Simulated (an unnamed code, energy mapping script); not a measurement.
# EuZn2As2: J from the energies of magnetic orders, part 3 of 3

Wanted: the magnetic order of EuZn2As2, its couplings and an estimate of its ordering temperature, by PBE+U (1.98 eV).

PBE with U = 1.98 eV on Eu f, ortho-atomic projectors; plane waves, U on orthogonalised atomic orbitals unless named otherwise, collinear spin, no spin–orbit coupling.

So far. Step 8 (Run 5 (parallel; cell C, 10 atoms)): The run ends ferromagnetic. For each magnetic atom its energy differs from the parallel run of the first cell by 0.52 meV, an error that one common reference would have brought in. Step 9 (Order 6: compensated +−, cell C of 10 atoms): The run ends antiferromagnetic, 2.11 meV a magnetic atom above the parallel order of its cell (energies taken at zero occupation width, not the printed F).

## Step 10: Parallel start in cell D (15 atoms)

The parallel order again, as the reference for this cell.

input.yaml

```yaml
crystal:
  lattice:
    - [4.207007071, 0.0, 0.0]
    - [-2.103503536, 3.643374997, 0.0]
    - [0.0, 0.0, 21.262792359]
  atoms:
    - { symbol: Eu, position: [0.0, 0.0, 0.0], spin: 7.0 }
    - { symbol: Eu, position: [0.0, 0.0, 0.333333333], spin: 7.0 }
    - { symbol: Eu, position: [0.0, 0.0, 0.666666667], spin: 7.0 }
    - { symbol: Zn, position: [0.666666667, 0.333333333, 0.122502243] }
    - { symbol: Zn, position: [0.666666667, 0.333333333, 0.455835577] }
    - { symbol: Zn, position: [0.666666667, 0.333333333, 0.78916891] }
    - { symbol: Zn, position: [0.333333333, 0.666666667, 0.21083109] }
    - { symbol: Zn, position: [0.333333333, 0.666666667, 0.544164423] }
    - { symbol: Zn, position: [0.333333333, 0.666666667, 0.877497757] }
    - { symbol: As, position: [0.666666667, 0.333333333, 0.244351043] }
    - { symbol: As, position: [0.666666667, 0.333333333, 0.577684377] }
    - { symbol: As, position: [0.666666667, 0.333333333, 0.91101771] }
    - { symbol: As, position: [0.333333333, 0.666666667, 0.08898229] }
    - { symbol: As, position: [0.333333333, 0.666666667, 0.422315623] }
    - { symbol: As, position: [0.333333333, 0.666666667, 0.755648957] }
magnetization:
  spin_polarized: true
kpoints:
  mp_grid: { grid: [9, 9, 2] }
hamiltonian:
  xc: pbe
  hubbard:
    sites:
      - { species: Eu, l: f, u_eff: 1.98 }
      - { site: 0, l: f, u_eff: 1.98, starting_ns: [{ spin: up, occupation_matrix: eu1_major }, { spin: down, occupation_matrix: eu1_minor }] }
      - { site: 1, l: f, u_eff: 1.98, starting_ns: [{ spin: up, occupation_matrix: eu1_major }, { spin: down, occupation_matrix: eu1_minor }] }
      - { site: 2, l: f, u_eff: 1.98, starting_ns: [{ spin: up, occupation_matrix: eu1_major }, { spin: down, occupation_matrix: eu1_minor }] }
    projectors: ortho-atomic
    occupation_matrices:
      eu1_major:
        matrix:
          - [0.989, 0.0, 0.0, 0.0, 0.0, 0.0, 0.003]
          - [0.0, 0.981, 0.0, 0.0, -0.008, 0.0, 0.0]
          - [0.0, 0.0, 0.981, -0.008, 0.0, 0.0, 0.0]
          - [0.0, 0.0, -0.008, 0.98, 0.0, 0.0, 0.0]
          - [0.0, -0.008, 0.0, 0.0, 0.98, 0.0, 0.0]
          - [0.0, 0.0, 0.0, 0.0, 0.0, 0.988, 0.0]
          - [0.003, 0.0, 0.0, 0.0, 0.0, 0.0, 0.979]
      eu1_minor:
        matrix:
          - [0.002, 0.0, 0.0, 0.0, 0.0, 0.0, -0.001]
          - [0.0, 0.002, 0.0, 0.0, 0.001, 0.0, 0.0]
          - [0.0, 0.0, 0.002, 0.001, 0.0, 0.0, 0.0]
          - [0.0, 0.0, 0.001, 0.004, 0.0, 0.0, 0.0]
          - [0.0, 0.001, 0.0, 0.0, 0.004, 0.0, 0.0]
          - [0.0, 0.0, 0.0, 0.0, 0.0, 0.001, 0.0]
          - [-0.001, 0.0, 0.0, 0.0, 0.0, 0.0, 0.003]
scf:
  occupations: { method: fermi_dirac, width: 0.1 }
output:
  eigenvalues: true
```

Launch:

```console
> dft run input.yaml --threads 4 --pin off --max-ram 8192MiB --backend cpu --events-out ev --progress --plain --runs-dir out
```

Numbers of over 12 decimals in the logs are rounded to 6 here.

The program printed:

```text
[...]
Crystal: 15 atoms, lattice volume = 325.910 Å³
Basis set: ecut = 420 eV, 6317 PW (Γ)
Bands: 141, of which v1, the nominal top of the filled ones, is band 107 counted from 1 (106 counted from 0)
Symmetry: 36 space group operations
[...]
k-points: 24 of 162
[...]
Starting moments: Σ|m| = 21 μB on 3 of 15 sites
[...]
k-point 1 ↑: bands = [... 103 lower, 10.1899, 10.1899, 10.2435, 10.2622, 10.2622, 10.2623, 10.3623, 10.3623, ... 30 higher]
  k-point 2 ↑: bands = [... 103 lower, 10.1953, 10.1968, 10.2428, 10.2517, 10.2607, 10.2608, 10.2691, 10.3565, ... 30 higher]
  k-point 23 ↓: bands = [... 103 lower, 13.8702, 14.6600, 14.6600, 14.6600, 14.6600, 14.7321, 15.0261, 15.0261, ... 30 higher]
Occupation matrices written to <dir>
[key lines of the parts left out:]
SCF converged after 19 iterations
Magnetization: 20.9352 μB (116.9676 up, 96.0324 down)
Free energy (F): -75360.269348 eV
Fermi energy:    10.871230 eV
```

It took 87 s on 4 threads of Arm Neoverse V1, shared host; peak memory 2.6 GiB.

The run ends ferromagnetic. For each magnetic atom its energy differs from the parallel run of the first cell by 0.52 meV, an error that one common reference would have brought in.

## Step 11: Uncompensated ++− start in cell D (15 atoms)

This order reverses 0 of the 6 neighbours at 4.21 Å, 1.33 of the 2 neighbours at 7.09 Å and 8 of the 12 neighbours at 8.24 Å, counted for an average magnetic atom.

input.yaml, as its differences from that of step 10:

```diff
@@ -8,3 +8,3 @@
     - { symbol: Eu, position: [0.0, 0.0, 0.333333333], spin: 7.0 }
-    - { symbol: Eu, position: [0.0, 0.0, 0.666666667], spin: 7.0 }
+    - { symbol: Eu, position: [0.0, 0.0, 0.666666667], spin: -7.0 }
     - { symbol: Zn, position: [0.666666667, 0.333333333, 0.122502243] }
@@ -32,3 +32,3 @@
       - { site: 1, l: f, u_eff: 1.98, starting_ns: [{ spin: up, occupation_matrix: eu1_major }, { spin: down, occupation_matrix: eu1_minor }] }
-      - { site: 2, l: f, u_eff: 1.98, starting_ns: [{ spin: up, occupation_matrix: eu1_major }, { spin: down, occupation_matrix: eu1_minor }] }
+      - { site: 2, l: f, u_eff: 1.98, starting_ns: [{ spin: up, occupation_matrix: eu1_minor }, { spin: down, occupation_matrix: eu1_major }] }
     projectors: ortho-atomic
```

The program printed:

```text
[...]
Crystal: 15 atoms, lattice volume = 325.910 Å³
Basis set: ecut = 420 eV, 6317 PW (Γ)
Bands: 141, of which v1, the nominal top of the filled ones, is band 107 counted from 1 (106 counted from 0)
Symmetry: 12 space group operations
[...]
k-points: 24 of 162
[...]
Starting moments: Σ|m| = 21 μB on 3 of 15 sites
[...]
k-point 1 ↑: bands = [... 103 lower, 10.2667, 10.3019, 10.3920, 10.7002, 10.7002, 10.7349, 10.8138, 10.8831, ... 30 higher]
  k-point 2 ↑: bands = [... 103 lower, 10.2712, 10.2888, 10.3365, 10.4214, 10.5411, 10.5912, 10.7078, 11.4371, ... 30 higher]
  k-point 23 ↓: bands = [... 103 lower, 12.4910, 12.4910, 13.1529, 13.1529, 13.2091, 13.2091, 13.7360, 13.8711, ... 30 higher]
Occupation matrices written to <dir>
[key lines of the parts left out:]
SCF converged after 20 iterations
Magnetization: 6.9773 μB (109.9887 up, 103.0113 down)
Free energy (F): -75360.265774 eV
Fermi energy:    10.871427 eV
```

It took 94 s on 4 threads; peak memory 2.6 GiB; 6.2 min of CPU time.

The run ends ferrimagnetic, 1.41 meV a magnetic atom above the parallel order of its cell (energies taken at zero occupation width, not the printed F).

## Step 12: Mapping onto a Heisenberg model

Each energy difference is a sum of couplings weighted by the pairs that the order reverses. A few near shells are fitted to the differences by least squares. Energies are those extrapolated to zero occupation width, not the free energies F.

The orders that converged (zero: parallel moments in the same cell):

```tsv
order	atoms	energy (meV a magnetic atom)	moments (μB)	moments kept as typed	opposed neighbours at 4.21, 7.09, 8.24 Å
parallel in cell A	10	0.00	6.83	yes	0, 0, 0
compensated +− in cell A	10	11.58	6.83	yes	4, 0, 8
parallel in cell B	10	0.00	6.83	yes	0, 0, 0
compensated +− in cell B	10	11.80	6.82	yes	4, 2, 4
parallel in cell C	10	0.00	6.83	yes	0, 0, 0
compensated +− in cell C	10	2.11	6.83	yes	0, 2, 12
parallel in cell D	15	0.00	6.83	yes	0, 0, 0
uncompensated ++− in cell D	15	1.41	6.83	yes	0, 1.33, 8
```

Fitted to E = −Σ J e·e over ordered pairs of unit vectors (J > 0 favours parallel moments):

```tsv
pair	distance (Å)	neighbours	J (meV)
Eu–Eu	4.21	6	1.33
Eu–Eu	7.09	2	0.173
Eu–Eu	8.24	12	0.0590
```

These orders cannot tell some unfitted shells from fitted ones: the value at 4.21 Å holds J(4.21) + J(7.29); other unfitted shells add to the values wholly or in part. No temperature is drawn.

The script's first fit left out a shell that the energies need; these couplings were computed anew from the same energies.

## Step 13: Summary of results

```
lowest order tried                                              : parallel
largest fitted value (a combination of shells), Eu–Eu at 4.21 Å : 1.33 meV
```

**Reading.** Of the orders tried, EuZn2As2 prefers parallel moments under PBE+U (1.98 eV). The largest fitted value is 1.3 meV, at 4.21 Å. It is a combination of shells that these orders cannot split, so neither its size nor its sign can be laid on that pair alone. The orders also reverse pairs at 7.29 Å, which are not fitted, so the fitted values hold their part too. No fitted order reverses the pairs at 8.41 Å, so their coupling is unknown and is set to zero in the model. The 4 differences hold only 3 independent equations for a pair model, so the fit of 3 couplings has none to spare and its small miss tests the pair form alone. Moments change by under 0.1 % against the parallel run of the same cell, so their size stays put. Every order is gapless on its mesh at this level. In a metal exchange reaches farther, and a short model of fixed moments is less apt. With a near shell that the orders cannot separate, no temperature is given.

[Logs and program files are shortened in this print: banners, set-up blocks, solver, clock and traceback lines can be left out without a mark of their own.]

[Logs are printed without paths, hosts, clocks, repeated set-up lines and the standing remarks that a program may print on its own settings, such as how far it seeks lower states.]

[Hosts, paths, dates, database ids (printed as entryN), source tags and the programs' standing remarks are cut or masked in the printed files.]

[Where a cell is said to come from a database of computed structures, the database is the Materials Project.]
